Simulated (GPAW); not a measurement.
Two runs for the C K edge of atom 9 in MgCO3 (Magnesite, R-3c). Run A: GPAW, LDA, full core hole (charged cell), 10-atom cell with 4.6 Å between holes, 6×6×6 k points, dipole transitions, Gaussian full width 0.9 eV up to 4 eV, rising linearly to 3.5 eV at 25 eV. Run B differs in one choice.

Energy from the lowest empty level; intensity scaled to a mean of 1 over the first 20 eV:

```
E (eV)     A     B
  -2.0  0.00  0.00
  -1.5  0.00  0.00
  -1.0  0.01  0.00
  -0.5  0.21  0.08
   0.0  2.02  0.88
   0.5  4.63  3.48
   1.0  2.29  3.80
   1.5  0.23  0.91
   2.0  0.00  0.04
   2.5  0.00  0.00
   3.0  0.00  0.00
   3.5  0.00  0.00
   4.0  0.00  0.01
   4.5  0.02  0.04
   5.0  0.04  0.10
   5.5  0.11  0.21
   6.0  0.29  0.39
   6.5  0.73  0.81
   7.0  1.64  1.62
   7.5  2.68  2.34
   8.0  2.96  2.36
   8.5  2.41  1.81
   9.0  1.96  1.41
   9.5  2.02  1.44
  10.0  2.17  1.68
  10.5  2.12  1.90
  11.0  1.90  2.01
  11.5  1.63  1.95
  12.0  1.36  1.72
  12.5  1.12  1.43
  13.0  0.92  1.19
  13.5  0.77  1.02
  14.0  0.66  0.89
  14.5  0.57  0.77
  15.0  0.50  0.65
  15.5  0.42  0.52
  16.0  0.36  0.43
  16.5  0.33  0.38
  17.0  0.31  0.35
  17.5  0.31  0.34
  18.0  0.31  0.33
  18.5  0.30  0.31
  19.0  0.28  0.28
  19.5  0.27  0.27
  20.0  0.26  0.27
  20.5  0.27  0.29
  21.0  0.30  0.32
  21.5  0.33  0.35
  22.0  0.36  0.37
  22.5  0.37  0.38
  23.0  0.37  0.38
  23.5  0.36  0.36
  24.0  0.34  0.34
  24.5  0.32  0.33
  25.0  0.31  0.31
  25.5  0.30  0.31
  26.0  0.31  0.31
  26.5  0.32  0.32
  27.0  0.34  0.34
  27.5  0.36  0.36
  28.0  0.38  0.38
  28.5  0.39  0.40
  29.0  0.40  0.40
  29.5  0.41  0.41
  30.0  0.40  0.40
  30.5  0.40  0.39
  31.0  0.39  0.39
  31.5  0.39  0.38
  32.0  0.38  0.38
```

Question: What was changed?
a) the plane-wave cutoff
b) the broadening
c) the k mesh of the field
d) the size of the supercell

(a): run B changes the cutoff (eV) to 300. The scaled spectrum changes by 30 % r.m.s. A shift of +0.2 eV leaves 19 %. The highest intensity below 16 eV goes from 0.5 eV (4.63) to 0.8 eV (4.36). Other settings could leave a like mark; this is the one that was changed.

Measured cost of the runs behind these results (GPAW, LDA, MgCO3, 10 atoms), all on 2 MPI ranks of Arm Neoverse V2, shared host:

| run | k-mesh | cutoff | spectrum's k-mesh | empty bands | core hole | wall time |
| --- | --- | --- | --- | --- | --- | --- |
| SCF | 7×7×7 | 500 eV | – | – | – | 3.2 min |
| core-level spectrum | 5×5×5 | 500 eV | 6×6×6 | 59 | FCH | 4.2 min |
| core-level spectrum | 5×5×5 | 300 eV | 6×6×6 | 59 | FCH | 2.1 min |

[Banner, clock and machine lines of the logs are left out without a mark of their own.]

[Logs are printed without paths, hosts, clocks, repeated set-up lines and the standing remarks that a program may print on its own settings, such as how far it seeks lower states.]

[Hosts, paths, dates, database ids (printed as entryN), source tags and the programs' standing remarks are cut or masked in the printed files.]

[Lists of maxima count a maximum above −3 eV only where it reaches 4 % of the highest in the window and stands out from its surroundings by 2 % of it (1.5 % where it reaches 55 %); shoulders and weaker maxima are passed over, and of the rest the first, up to two pre-edge ones and the few strongest are named.]
